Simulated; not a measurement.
# The (100) face of CsCl-type ZnCu (8-atom slab): surface electronic structure, part 3 of 4

Wanted: the bands by layer, the work function or ionisation potential, and valence spectra of the (100) face of CsCl-type ZnCu (8-atom slab).

DFT, PBE, plane-wave PAW, default files, scalar-relativistic (the session's first sound run).

So far, work function, upper face (eV): step 3 (relaxation) 4.38.

### 4. Layer-resolved bands, DOS and potential (continued)

The planar mean, electrostatic potential oscillates, so the rows of the table below give means over windows of 1.46 Å about each position, cut where the curve ends. Its maxima inside the range that stand out by 2 % of the span (Å: eV): 8.8: -5.71, 10.2: -5.65, 11.7: -4.71, 13.3: -5.34, 14.8: -5.36, 16.2: -4.27, 17.7: -6.71. Its minima: 8.0: -9.41, 9.5: -11.1, 11.0: -9.64, 12.4: -10.8, 14.0: -9.55, 15.5: -10.9, 17.1: -9.60, 18.4: -10.4.

From the Fermi level. The planar mean, electrostatic potential by z; means over each step:

z (Å), planar mean, electrostatic potential (eV) and a bar from the least value:
```
     0.73        4.0 #############################
     2.19        3.9 #############################
     3.65        3.9 #############################
     5.11        3.8 #############################
     6.57        2.3 #########################
     8.03       -7.1 ####
     9.49       -8.7 
    10.95       -7.6 ##
    12.41       -8.3 #
    13.87       -7.6 ###
    15.33       -8.3 #
    16.79       -7.4 ###
    18.25       -8.2 #
    19.71        2.4 ##########################
    21.17        4.3 ##############################
    22.63        4.3 ##############################
    24.09        4.3 ##############################
    25.55        4.3 ##############################
```

Shapes are the site's partial DOS without matrix elements, which overweights lines from ligand s bands. Intensity against emission energy less the core level's binding energy, zero at the Fermi level; read off at these points; values in % of the unpolarised maximum:

```csv
emission energy less the core level's binding energy (eV),Cu L-alpha,Zn L-alpha
-11.50,0.507,2.60
-11.00,0.584,3.34
-10.50,0.683,4.46
-10.00,0.816,6.25
-9.50,1.01,9.35
-9.00,1.30,15.4
-8.50,1.83,28.6
-8.00,2.83,57.6
-7.50,4.02,94.6
-7.32,4.25,99.8
-7.00,4.28,88.7
-6.50,4.41,49.1
-6.00,5.67,24.9
-5.50,8.46,14.5
-5.00,13.9,9.69
-4.50,23.4,7.09
-4.00,42.8,5.66
-3.50,77.5,5.02
-3.00,99.5,4.30
-2.92,99.8,4.17
-2.50,83.0,3.34
-2.00,48.1,2.41
-1.50,23.4,1.84
-1.00,13.0,1.50
-0.50,8.02,1.24
0.00,4.94,1.02
0.50,3.04,0.836
1.00,2.17,0.719
```

Sums over each group's atoms; left-over states aren't shared out by site. Site centres, by row:

```csv
group,element,shell,occupied states,centre of occupied part (eV),centre up to the window's top (eV)
layer 1,Cu,4s,1.179,-3.626,-2.045
layer 1,Cu,3d,9.845,-2.552,-2.512
layer 2,Zn,4s,1.257,-5.172,-3.708
layer 2,Zn,3d,9.967,-7.134,-7.119
layer 3,Cu,4s,1.247,-4.959,-3.65
layer 3,Cu,3d,9.831,-3.224,-3.175
middle,Zn,4s,1.257,-5.277,-3.947
middle,Zn,3d,9.967,-7.215,-7.203
middle,Cu,4s,1.257,-4.942,-3.816
middle,Cu,3d,9.827,-3.222,-3.175
other layers,Zn,4s,2.649,-4.767,-3.371
other layers,Zn,3d,19.95,-7.219,-7.208
other layers,Cu,4s,1.305,-4.929,-3.754
other layers,Cu,3d,9.83,-3.369,-3.318
```

Shapes are the site's partial DOS without matrix elements, which overweights lines from ligand s bands. Emission peaks, by row:

```csv
line,energy (eV),height (%)
Cu L-alpha,-2.95,100
Zn L-alpha,-7.3,100
```

The spectra weight each projected shell by its atomic cross section (Dirac–Hartree–Slater) and angular factor, for unpolarised light with the analyser at 54.7° from the beam. Broadening, on top of any smearing of the DOS itself: a Gaussian of 0.6 eV and a Lorentzian of 0.2 eV plus 0.08 times the binding energy (full widths), Fermi edge at 300 K. Each atom is damped by exp[−depth/(λ cos θ)], θ = 0° from the normal, λ from the universal curve. Curves are cut 10 eV under the photon energy, above any shell that the free atom's threshold puts out of reach, or at the lower edge of the window: 11.2 eV at 21.2 eV, 11.8 eV at 60 eV, 11.8 eV at 1486.7 eV and 11.8 eV at 9251.7 eV. A star in tables and legends marks shells that hold the states left over by the projection (2.9 % of the filled ones), a stand-in for orbitals that the files don't project on. Dipole terms alone, which is rough above 3 keV; no background, satellites or final-state effects.

Share of each shell in the spectrum's area (%), by photon energy:

```csv
shell,21.2 eV,60 eV,1486.7 eV,9251.7 eV
Cu 4s,0.3,0.2,1.9,22.0
Cu 3d,69.1,59.4,41.4,18.4
Zn 4s,0.2,0.2,2.5,32.2
Zn 3d,29.9,40.2,53.9,26.5
```

Cross sections used, in Mb an electron:

```csv
shell,21.2 eV,60 eV,1486.7 eV,9251.7 eV
Cu 4s,0.027,0.028,2.8e-4,5.4e-6
Cu 3d,0.80,1.0,8.0e-4,5.7e-7
Zn 4s,0.018,0.040,4.0e-4,7.9e-6
Zn 3d,0.39,0.93,0.0011,8.4e-7
```

Regions along c: top from 16.3 to 22.4 Å, middle from 11.0 to 15.4 Å, bottom from 4.0 to 10.2 Å.

States with weight above 0.08 nearest the zero at Γ of the zone, within the window kept, -8.0 to 3.3 eV (levels that the program groups as degenerate share a row):

```csv
E (eV),"weight, total","weight, top","weight, middle","weight, bottom"
-2.81,1.00,0.00,0.01,0.98
-2.76,2.00,0.07,1.39,0.24
-2.68,1.00,0.01,0.49,0.01
-2.64,1.00,0.00,0.76,0.01
-2.23,2.00,1.90,0.05,0.00
-2.05,1.00,1.00,0.00,0.00
-1.93,1.00,0.53,0.24,0.09
-1.29,1.00,0.31,0.26,0.39
0.34,1.00,0.27,0.28,0.37
2.12,1.00,0.36,0.16,0.34
```

The largest force component on a free atom is 0.054 eV/Å, a little over the usual target of 0.03 eV/Å. The work function differs by 0.04 eV from that of the relaxation's coarser mesh, a measure of the mesh error. At the Fermi level the DOS is 2.52 states/eV a cell.

### 5. With spin–orbit coupling

This step: DFT, PBE, plane-wave PAW, default files, with spin-orbit coupling.

Spin–orbit coupling splits and shifts levels of heavy atoms, so the bands are solved again with spinors.

input.yaml reads:

```yaml
crystal:
  lattice:
    - [2.945, 0.0, 0.0]
    - [0.0, 2.945, 0.0]
    - [0.0, 0.0, 26.3075]
  atoms:
    - { symbol: Cu, position: [1.0, 1.0, 0.6997825874] }
    - { symbol: Zn, position: [0.5, 0.5, 0.6474560027] }
    - { symbol: Cu, position: [1.0, 1.0, 0.5879651593] }
    - { symbol: Zn, position: [0.5, 0.5, 0.5311991647] }
    - { symbol: Cu, position: [1.0, 1.0, 0.4743592224] }
    - { symbol: Zn, position: [0.5, 0.5, 0.416041053] }
    - { symbol: Cu, position: [1.0, 1.0, 0.360068422] }
    - { symbol: Zn, position: [0.5, 0.5, 0.30409579] }
kpoints:
  mp_grid: { grid: [12, 12, 1] }
  band_path:
    path: [[0.5, 0.5, 0.0], [0.0, 0.0, 0.0], [0.5, 0.0, 0.0], [0.5, 0.5, 0.0]]
    npoints: 20
scf:
  occupations: { method: fermi_dirac, width: 0.05 }
  n_extra_bands: 16
hamiltonian:
  xc: pbe
  pseudopotentials: { kind: paw_fr }
output:
  forces: true
  write_potential: true
  volumetric_format: []
  fatbands: true
efield:
  axis: 3
  dipole_correction: true
magnetization:
  noncollinear: true
  spin_orbit: true
```

Started as:

```
$ dft run input.yaml --threads 4 --pin off --max-ram 14336MiB --backend cpu --events-out ev --progress --plain --runs-dir out
```

Numbers of over 12 decimals in the logs are rounded to 6 here.

Log:

```text
[...]
non-collinear run that drives no moment, with spin-orbit: no starting moment large enough to seed its density (crystal.atoms[].spin), no starting occupations that ask for one, no magnetisation constraint and no magnetic field, so the semilocal B_xc is pinned to zero
Crystal: 8 atoms, lattice volume = 228.166 Å³
Basis set: ecut = 420 eV, 4355 PW (Γ), exchange–correlation on 40×40×360 points (8 copies of the dense FFT grid, shifted against one another)
Bands: 140, of which v1, the nominal top of the filled ones, is band 124 counted from 1 (123 counted from 0)
Symmetry: 8 space group operations + 8 with time reversal
[...]
k-points: 28 of 144
Projection manifold: j_resolved (fully-relativistic pseudo-atomic orbitals)
[...]
SCF iter   1: F=—  HF=-39781.831645 eV  |F-HF|=—  |Δ(HF+E_count)|=         —  Δρ=1.27e-1  dr2=2.57e1  dr2_m=0.00e0 (ungated)  ethr=3.10e-3  |M|=0.00e0 ∫|m|=0.00e0 μB  |m|>n=0.0e0 m-floor=0.0e0 τ_xc=0.0e0  β_m=1.00  p=0.000 e·Å  D=5.09e-6 V/Å  ΔV_dip=-0.00 eV  dr2_dipole=4.60e-1  V_vac-E_F(+/−)=4.12/4.12 eV  ⟨swp⟩=12.3  Hψ=26814  notcnv=0  defer=46
[...]
spin=Noncollinear: LDOS preconditioning applied to the charge; magnetization (m_x, m_y, m_z) channels mix plain (no charge-response kernel on spin).
SCF iter   2: F=—  HF=-39789.904107 eV  |F-HF|=—  |Δ(HF+E_count)|=    8.07e0  Δρ=1.64e-1  dr2=3.75e1  dr2_m=0.00e0 (ungated)  ethr=3.10e-3  |M|=0.00e0 ∫|m|=0.00e0 μB  |m|>n=0.0e0 m-floor=0.0e0 τ_xc=0.0e0  β_m=0.46  p=-0.092 e·Å  D=-7.32e-2 V/Å  ΔV_dip=1.93 eV  dr2_dipole=2.98e0  V_vac-E_F(+/−)=4.34/2.41 eV  ⟨swp⟩=3.3  Hψ=11257  notcnv=0  defer=188
[...]
SCF iter  14: F=-39777.807712 eV  HF=-39777.807712 eV  |F-HF|=1.01e-7  |Δ(HF+E_count)|=   2.60e-7  Δρ=2.89e-6  dr2=1.28e-8  dr2_m=0.00e0 (ungated)  ethr=8.06e-11  |M|=0.00e0 ∫|m|=0.00e0 μB  |m|>n=0.0e0 m-floor=0.0e0 τ_xc=0.0e0  p=-0.022 e·Å  D=-1.74e-2 V/Å  ΔV_dip=0.46 eV  dr2_dipole=9.72e-10  V_vac-E_F(+/−)=4.34/3.88 eV  ⟨swp⟩=17.2  Hψ=34183  notcnv=0
SCF 1 converged in 14 iterations: F = -39777.807712 eV  dr2 = 1.28e-8
[...]
SCF converged after 14 iterations
Magnetization: |M| = 0.0000 μB,  M = (+0.0000, +0.0000, +0.0000) μB
Absolute magnetization: 0.0000 μB (∫|m|)
  site 0: m = (+0.0000, +0.0000, +0.0000) μB, |m| = 0.0000 μB  (R = 1.03 Å)
  site 1: m = (+0.0000, +0.0000, +0.0000) μB, |m| = 0.0000 μB  (R = 1.03 Å)
  site 2: m = (+0.0000, +0.0000, +0.0000) μB, |m| = 0.0000 μB  (R = 1.06 Å)
  site 3: m = (+0.0000, +0.0000, +0.0000) μB, |m| = 0.0000 μB  (R = 1.06 Å)
  site 4: m = (+0.0000, +0.0000, +0.0000) μB, |m| = 0.0000 μB  (R = 1.06 Å)
  site 5: m = (+0.0000, +0.0000, +0.0000) μB, |m| = 0.0000 μB  (R = 1.05 Å)
  site 6: m = (+0.0000, +0.0000, +0.0000) μB, |m| = 0.0000 μB  (R = 1.05 Å)
  site 7: m = (+0.0000, +0.0000, +0.0000) μB, |m| = 0.0000 μB  (R = 1.05 Å)
Free energy (F): -39777.807712 eV
[...]
Internal energy: -39777.786301 eV  (E = F + TS)
E sigma→0 (E₀):  -39777.797007 eV
Entropy (-TS):   -0.021411 eV (-2.676 meV/atom)
Fermi energy:    4.266249 eV
Dipole field:    D = -0.017437 V/Å  (p = -0.021986 e·Å, saw-weighted, corrected)
Work function:   Φ+ = 4.3392 eV   Φ− = 3.8805 eV
[...]
--- Forces (eV/Å), atoms counted from 1 ---
  atom   1  Cu     0.00000000     0.00000000     0.01212476
  atom   2  Zn    -0.00000000     0.00000000    -0.01177418
  atom   3  Cu    -0.00000000     0.00000000    -0.03379186
  atom   4  Zn    -0.00000000    -0.00000000    -0.05400089
  atom   5  Cu     0.00000000     0.00000000     0.00610718
  atom   6  Zn     0.00000000     0.00000000     0.29176420
  atom   7  Cu    -0.00000000     0.00000000    -0.28780988
  atom   8  Zn     0.00000000    -0.00000000     0.07738624
  max |Σ_I F_I| component: 5.58e-6 eV/Å
--- Band table (eV; the first three rows and the last of 28) ---
  k-point 0: bands = [... 120 lower, 2.3553, 2.3553, 2.9807, 2.9807, 4.6105, 4.6105, 6.3890, 6.3890, ... 12 higher]
  k-point 1: bands = [... 120 lower, 2.3651, 2.3890, 3.0798, 3.0857, 4.7451, 4.7476, 6.5278, 6.5304, ... 12 higher]
  k-point 2: bands = [... 120 lower, 2.4253, 2.4611, 3.3768, 3.3843, 5.1237, 5.1277, 6.9065, 6.9112, ... 12 higher]
  k-point 27: bands = [... 120 lower, 5.6450, 5.6450, 5.6535, 5.6535, 6.1203, 6.1203, 6.3888, 6.3888, ... 12 higher]
```

Wall time 7.7 min (4 threads of Arm Neoverse V2, shared host); peak memory 3.1 GiB.

This step gave:

```yaml
free_energy: -39777.8077 eV
energy_at_zero_smearing: -39777.7970 eV
smearing_term_ts: 0.02141 eV
work_function_upper_face: 4.339 eV
```

The electronic bands at the labelled points (eV, zero at the Fermi level; # counts the bands kept):

```csv
point,#41,#42,#43,#44,#45,#46,#47,#48
M,1.38,1.38,1.39,1.39,1.85,1.85,2.12,2.12
halfway,-0.92,-0.89,0.73,0.74,1.93,1.93,2.58,2.59
Γ,-1.91,-1.91,-1.29,-1.29,0.34,0.34,2.12,2.12
halfway,-1.71,-1.67,-0.43,-0.42,1.26,1.26,1.35,1.36
X,-1.87,-1.87,-1.57,-1.57,-1.44,-1.44,-1.15,-1.15
halfway,-0.87,-0.85,-0.76,-0.76,0.16,0.16,0.42,0.43
M,1.38,1.38,1.39,1.39,1.85,1.85,2.12,2.12
```

Of the projections kept (layer 1, layer 2, layer 3, middle, remaining atoms, not projected), the largest for each band there; the rest of the weight can lie on other orbitals:

```csv
point,#41,#42,#43,#44,#45,#46,#47,#48
M,not projected 0.96,not projected 0.96,not projected 0.95,not projected 0.95,remaining atoms 0.73,remaining atoms 0.73,middle 0.39,middle 0.39
Γ,layer 1 0.52,layer 1 0.52,remaining atoms 0.39,remaining atoms 0.39,remaining atoms 0.29,remaining atoms 0.29,not projected 0.67,not projected 0.67
X,layer 3 0.54,layer 3 0.54,not projected 0.46,not projected 0.46,layer 1 0.68,layer 1 0.68,not projected 0.56,not projected 0.56
M,not projected 0.96,not projected 0.96,not projected 0.95,not projected 0.95,remaining atoms 0.73,remaining atoms 0.73,middle 0.39,middle 0.39
```

The two runs compared:

```csv
quantity,this run,base run,difference
"work function, upper face (eV)",4.3386,4.3379,7.0e-4
"work function, lower face (eV)",3.8808,3.8805,3.0e-4
```

Of the bands kept, 10 cross the Fermi level on this path (spinor bands, one electron each).

### 6. Density and potential on the grid

This step: DFT, PBE, plane-wave PAW, default files, scalar-relativistic.

The density, the localisation function and the potential are written on the grid, to look at the bonding.

input.yaml, the sections that differ from step 5:

```yaml
kpoints:
  mp_grid: { grid: [12, 12, 1] }
scf:
  occupations: { method: fermi_dirac, width: 0.05 }
  n_extra_bands: 8
hamiltonian:
  xc: pbe
  pseudopotentials: { kind: paw }
output:
  forces: true
  write_density: true
  write_potential: true
  elf: true
  volumetric_format: npy
# crystal, efield: as in step 5
# magnetization: removed
```

Log:

```text
[...]
Crystal: 8 atoms, lattice volume = 228.166 Å³
Basis set: ecut = 420 eV, 4355 PW (Γ), exchange–correlation on 40×40×360 points (8 copies of the dense FFT grid, shifted against one another)
Bands: 70, of which v1, the nominal top of the filled ones, is band 62 counted from 1 (61 counted from 0)
Symmetry: 8 space group operations
[...]
k-points: 28 of 144
[...]
SCF iter   1: F=—  HF=-39776.068419 eV  |F-HF|=—  |Δ(HF+E_count)|=         —  Δρ=2.32e-3  dr2=4.06e-2  ethr=1.77e-3  p=-0.026 e·Å  D=-2.09e-2 V/Å  ΔV_dip=0.55 eV  dr2_dipole=2.45e-3  V_vac-E_F(+/−)=4.37/3.82 eV  ⟨swp⟩=9.6  Hψ=9603  notcnv=0  defer=10
[...]
SCF iter   9: F=-39776.069801 eV  HF=-39776.069801 eV  |F-HF|=1.03e-7  |Δ(HF+E_count)|=   2.54e-7  Δρ=5.83e-6  dr2=6.20e-8  ethr=8.06e-11  p=-0.022 e·Å  D=-1.74e-2 V/Å  ΔV_dip=0.46 eV  dr2_dipole=4.05e-9  V_vac-E_F(+/−)=4.34/3.88 eV  ⟨swp⟩=18.1  Hψ=18800  notcnv=0
SCF 1 converged in 9 iterations: F = -39776.069801 eV  dr2 = 6.20e-8
[...]
SCF converged after 9 iterations
Free energy (F): -39776.069801 eV
[...]
Internal energy: -39776.048362 eV  (E = F + TS)
E sigma→0 (E₀):  -39776.059082 eV
Entropy (-TS):   -0.021439 eV (-2.680 meV/atom)
Fermi energy:    4.265947 eV
Dipole field:    D = -0.017468 V/Å  (p = -0.022026 e·Å, saw-weighted, corrected)
Work function:   Φ+ = 4.3393 eV   Φ− = 3.8797 eV
[...]
--- Forces (eV/Å), atoms counted from 1 ---
  atom   1  Cu     0.00000000     0.00000000     0.01363197
  atom   2  Zn    -0.00000000    -0.00000000    -0.01192863
  atom   3  Cu    -0.00000000    -0.00000000    -0.03378885
  atom   4  Zn    -0.00000000    -0.00000000    -0.05418416
  atom   5  Cu     0.00000000     0.00000000     0.00591078
  atom   6  Zn     0.00000000     0.00000000     0.29219504
  atom   7  Cu    -0.00000000    -0.00000000    -0.28730669
  atom   8  Zn     0.00000000    -0.00000000     0.07549311
  max |Σ_I F_I| component: 2.26e-5 eV/Å
--- Band table (eV; the first three rows and the last of 28) ---
  k-point 0: bands = [... 58 lower, 2.0337, 2.2149, 2.3355, 2.9769, 4.6107, 6.3901, 7.7720, 8.5008, ... 4 higher]
  k-point 1: bands = [... 58 lower, 2.0408, 2.1942, 2.3594, 3.0795, 4.7466, 6.5302, 7.9022, 8.6352, ... 4 higher]
  k-point 2: bands = [... 58 lower, 2.0576, 2.1408, 2.4293, 3.3786, 5.1262, 6.9103, 7.6606, 8.2449, ... 4 higher]
  k-point 27: bands = [... 58 lower, 4.1796, 4.1796, 5.6506, 5.6506, 6.1192, 6.3879, 6.5232, 6.8809, ... 4 higher]
```

Wall time 16 s (4 threads); peak memory 0.79 GiB; 62 s of CPU time.

This step gave:

```
free energy               : -39776.0698 eV
energy at zero smearing   : -39776.0591 eV
smearing term TS          : 0.02144 eV
work function, upper face : 4.338 eV
```

Electrostatic potential energy in the ca plane at fractional y = 0.000, with atoms of Cu within 0.2 Å of it. With pseudopotentials it is smooth inside the atoms' cores, unlike the true potential.

Ten even steps from '0' (-50 eV) to '9' (8 eV), each cell a mean:
```
99999999999999999999996100389973002799840016
99999999999999999999998534799986436899974358
99999999999999999999999888999999888999998889
99999999999999999999999999999999999999999999
99999999999999999999999999999999999999999999
99999999999999999999999766899998667999986678
99999999999999999999997311589984114899851037
99999999999999999999996100289972001799830005
```
Columns run along c (16.0 Å, from fractional 0.03 to 0.64 of the cell; values clipped at the 3rd and 97th percentile), rows up along a (2.9 Å). Atoms in or near the plane, at fractional coordinates: Cu at (0.59, 0.00), Cu at (0.47, 0.00), Cu at (0.36, 0.00).

ELF in the ca plane at fractional y = 0.000, with atoms of Cu within 0.2 Å of it. It is the smooth field of the valence electrons, not physical close to the nuclei.

Ten even steps from '0' (0.00) to '9' (0.84), each cell a mean:
```
00000000000000001223322476222223673223225742
00000000000000011233332222223322222233222222
00000000000000012334443222233332222333322222
00000000000000012334443323333333223333333233
00000000000000012334443222333332222333332223
00000000000000011234432222233322222233322222
00000000000000001233322244223222442223223432
00000000000000001223322598322223894222127952
```
Columns run along c (16.0 Å, from fractional 0.03 to 0.64 of the cell), rows up along a (2.9 Å). Atoms in or near the plane, at fractional coordinates: Cu at (0.59, 0.00), Cu at (0.47, 0.00), Cu at (0.36, 0.00).

Valence density in the ca plane at fractional y = 0.000, with atoms of Cu within 0.2 Å of it. It is the smooth field of the valence electrons, not physical close to the nuclei.

Ten steps, logarithmic in the rise over the least value, from '0' (0 e/Å³) to '9' (50 e/Å³), each cell a mean:
```
00000000000000000000002687410014885100137862
00000000000000000000001243100002442100013431
00000000000000000000000111000000110000001110
00000000000000000000000000000000000000000000
00000000000000000000000000000000000000000000
00000000000000000000000122100001221000012210
00000000000000000000001466310013664100026641
00000000000000000000002799410015996200148972
```
Columns run along c (16.0 Å, from fractional 0.03 to 0.64 of the cell), rows up along a (2.9 Å). Atoms in or near the plane, at fractional coordinates: Cu at (0.59, 0.00), Cu at (0.47, 0.00), Cu at (0.36, 0.00).

(Continued in part 4 of 4.)

[Logs are printed without paths, hosts, clocks, repeated set-up lines and the standing remarks that a program may print on its own settings, such as how far it seeks lower states.]

[Hosts, paths, dates, database ids (printed as entryN), source tags and the programs' standing remarks are cut or masked in the printed files.]

[Maps of the electrostatic potential energy from the program leave out the sawtooth potential of an applied field or a dipole correction, so their vacuum need not be flat; work functions include it.]
